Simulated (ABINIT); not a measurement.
Entries from a set of simulations; values are calculated unless marked as measured.

```cif
data_pbbrcl
_symmetry_space_group_name_H-M 'P4/nmm:1'
_symmetry_Int_Tables_number 129
_cell_length_a 4.7031
_cell_length_b 4.7031
_cell_length_c 7.9024
_cell_angle_alpha 90.000
_cell_angle_beta 90.000
_cell_angle_gamma 90.000
_cell_volume 174.79
loop_
_atom_site_label
_atom_site_type_symbol
_atom_site_symmetry_multiplicity
_atom_site_Wyckoff_symbol
_atom_site_fract_x
_atom_site_fract_y
_atom_site_fract_z
_atom_site_occupancy
Pb1 Pb 2 c 0.50000 0.00000 0.76694 1
Br1 Br 2 c 0.00000 0.50000 0.63517 1
Cl1 Cl 2 a 0.00000 0.00000 0.00000 1
_calc_subject 'PbBrCl (P4/nmm): G0W0 with ABINIT, start to end'
_calc_method 'RPA screening on PBEsol with spin-orbit coupling, plane waves, norm-conserving pseudopotentials (and 2 further levels or steps)'
_calc_program 'ABINIT 10.8.3'
_calc_settings_of_one_run 'cutoff 34 Ha, PseudoDojo fully relativistic 0.4 stringent, norm-conserving, ngkpt (2, 2, 1), nband 262, ecuteps 3.6 Ha, shiftk (0, 0, 0), symchi 1, awtr 1, frequency ppm, 2×2×1 k-mesh'
_calc_cost '5 runs, 32 min in all on 8 MPI ranks of Arm Neoverse V1, shared host (the runs of this entry)'
_calc_notes 'The program’s warnings: Neglecting <n,k|[Vnl,iqr]|m,k> and nproc spkpt=  >= nkpt= * nsppol=. The cell and positions are those that the Materials Project relaxed with its own functionals (PBE, PBE+U or r2SCAN), kept fixed. Limits: screening head approximate. Local fields lower the RPA ε∞ on this mesh from 7.35 to 6.36; a Γ-centred mesh this coarse tends to raise both, most where the direct gap is narrow, while a short band sum lowers them. Bands and cutoff are finite, so the gap is not at the basis limit. The miss can reach some tenths of an eV and take either sign; the mesh is an error of its own. The 2×2×1 mesh is coarse for this cell, which bears on the long-range parts of exchange and screening.'
_calc_pbesol_gap '2.58 eV, indirect'
_calc_g0w0_gap_on_the_mesh '4.63 eV'
_calc_g0w0_gap_over_the_zone_rigid_shift '4.35 eV'
_calc_gw_settings '2×2×1 mesh, 262 bands, screening to 98 eV, Godby-Needs plasmon pole'
_calc_known_limits 'not at the basis limit; screening head approximate; coarse k mesh'
```

[Paths, hosts, dates, memory and timing lines, banners, echoed tables and standing remarks are left out of the program output.]

[Logs are printed without paths, hosts, clocks, repeated set-up lines and the standing remarks that a program may print on its own settings, such as how far it seeks lower states.]

[Runs of the session that timed out or met a known fault of the program may be left out.]

[Hosts, paths, dates, database ids (printed as entryN), source tags and the programs' standing remarks are cut or masked in the printed files.]

[G0W0 gaps are taken among the corrected bands and points alone; a level outside them can change the order at an edge.]

[Where the unnamed code stands beside ABINIT at settings called matched, ABINIT's density can come from a denser mesh and the files from another edition; pairs whose starting gaps differed by over 0.03 eV were left out, so agreement reads better than it is.]
